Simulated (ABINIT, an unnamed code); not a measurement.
Planning a run of ABINIT 10.8.3.22 (patched build) on BP (P6_3mc). The input:

```
acell 3*1.0 Angstrom
rprim 
  3.188315636131 0.000000000018 0.000000000000
  -1.594157818081 2.761162336164 0.000000000000
  0.000000000000 0.000000000000 5.290073530000
ntypat 2
znucl 5 15
natom 4
typat 1 1 2 2
xred 
  0.666666666667 0.333333333333 0.500407340000
  0.333333333333 0.666666666667 0.000407340000
  0.666666666667 0.333333333333 0.874592660000
  0.333333333333 0.666666666667 0.374592660000
pp_dirpath "pseudos"
pseudos "B.upf, P.upf"
ecut 34
ngkpt 3 3 2
nshiftk 1
shiftk 0 0 0
kptopt 1
chksymbreak 0
istwfk *1
occopt 1
irdwfk 1
optdriver 99
bs_calctype 1
mbpt_sciss 0.655 eV
bs_loband 4
nband 14
bs_exchange_term 1
bs_coulomb_term 11
bs_coupling 0
bs_algorithm 1
bs_freq_mesh 0 9 0.05 eV
zcut 0.15 eV
ecuteps 3.6
ecutwfn 17
inclvkb 2
irdscr 1
indata_prefix "in"
outdata_prefix "out"
tmpdata_prefix "tmp"
```

```sh
abinit run.abi > log
```

Q: How long will it take on 1 MPI rank of Arm Neoverse N1, shared host, and how much memory?

It took 23 s; on shared hardware allow 11 s to 46 s. Peak host memory was 0.07 GiB.

The matrix is small, so building the kernel's matrix elements and any screening outweighs its diagonalisation.

[Paths, hosts, dates, memory and timing lines, banners, echoed tables and standing remarks are left out of the program output.]

[Logs are printed without paths, hosts, clocks, repeated set-up lines and the standing remarks that a program may print on its own settings, such as how far it seeks lower states.]

[Runs of the session that timed out or met a known fault of the program may be left out.]

[Hosts, paths, dates, database ids (printed as entryN), source tags and the programs' standing remarks are cut or masked in the printed files.]

[G0W0 gaps are taken among the corrected bands and points alone; a level outside them can change the order at an edge.]

[Where the unnamed code stands beside ABINIT at settings called matched, ABINIT's density can come from a denser mesh and the files from another edition; pairs whose starting gaps differed by over 0.03 eV were left out, so agreement reads better than it is.]
